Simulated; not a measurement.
The system is EuGe2Ru2, space group I4/mmm.

```xyz
10
Lattice="-2.1444 2.1444 5.0577 4.2887 -4.2887 10.1155 2.1444 2.1444 -5.0577" Properties=species:S:1:pos:R:3 pbc="T T T"
Eu    0.0000    0.0000    0.0000
Eu    2.1444   -2.1444    5.0577
Ge    0.0000    0.0000    6.4452
Ge    2.1444   -2.1444   11.5030
Ge    0.0000    0.0000    3.6703
Ge    2.1444   -2.1444    8.7280
Ru    2.1444    0.0000    2.5289
Ru    4.2887   -2.1444    7.5866
Ru    0.0000    2.1444    2.5289
Ru    2.1444    0.0000    7.5866
```

Computed with an electronic-structure code: PBEsol with U = 6 eV on Eu f; plane-wave spin-polarised DFT, collinear, default PAW files, self-consistent single point. Settings: cutoff 420 eV, 14×7×14 k-mesh, Fermi-Dirac occupations, smearing width 0.1 eV, search for lower states off, initial order antiferro q=(0,1/2,0) +-, supercell matrix ([1, 0, 0], [0, 2, 0], [0, 0, 1]), start orbitals atoms, PAW set soft 2, starting moments 7 -7 0 0 0 0 0 0 0 0 μB. Functional: PBEsol with U = 6 eV on Eu f. The cell is a computed entry of a database, at its computed volume; whether it is the phase that this substance takes at low temperature was not checked, so the results belong to this structure alone. The program's own search for lower states was off in the run that this rests on. The 4f shell is half filled, so it carries no orbital moment to first order.

Give the site moment at this level of theory.

By Hund's rule a half-filled 4f shell holds seven parallel spins, so Eu carries about 7 μB. Opposed moments of equal size cancel, so the cell has no net moment. Symmetry leaves 3 kinds of site among the 10 atoms, and equivalent atoms carry values of equal size. Of the site moment by atom, the largest in size is 6.90 μB, on Eu1.

Site moment by atom:

```csv
atom,site moment (μB)
Eu1,6.90
Eu2,-6.90
Ge3,0.00
Ge4,0.00
Ge5,0.00
Ge6,0.00
Ru7,0.01
Ru8,-0.01
Ru9,-0.01
Ru10,0.01
```

Run time: 5 min on 4 threads of Arm Neoverse V1, shared host (SCF, PBEsol+U, spin-polarised, EuGe2Ru2, 10 atoms, k-mesh 14×7×14, cutoff 420 eV).

[Logs and program files are shortened in this print: banners, set-up blocks, solver, clock and traceback lines can be left out without a mark of their own.]

[Logs are printed without paths, hosts, clocks, repeated set-up lines and the standing remarks that a program may print on its own settings, such as how far it seeks lower states.]

[Hosts, paths, dates, database ids (printed as entryN), source tags and the programs' standing remarks are cut or masked in the printed files.]

[Where a cell is said to come from a database of computed structures, the database is the Materials Project.]
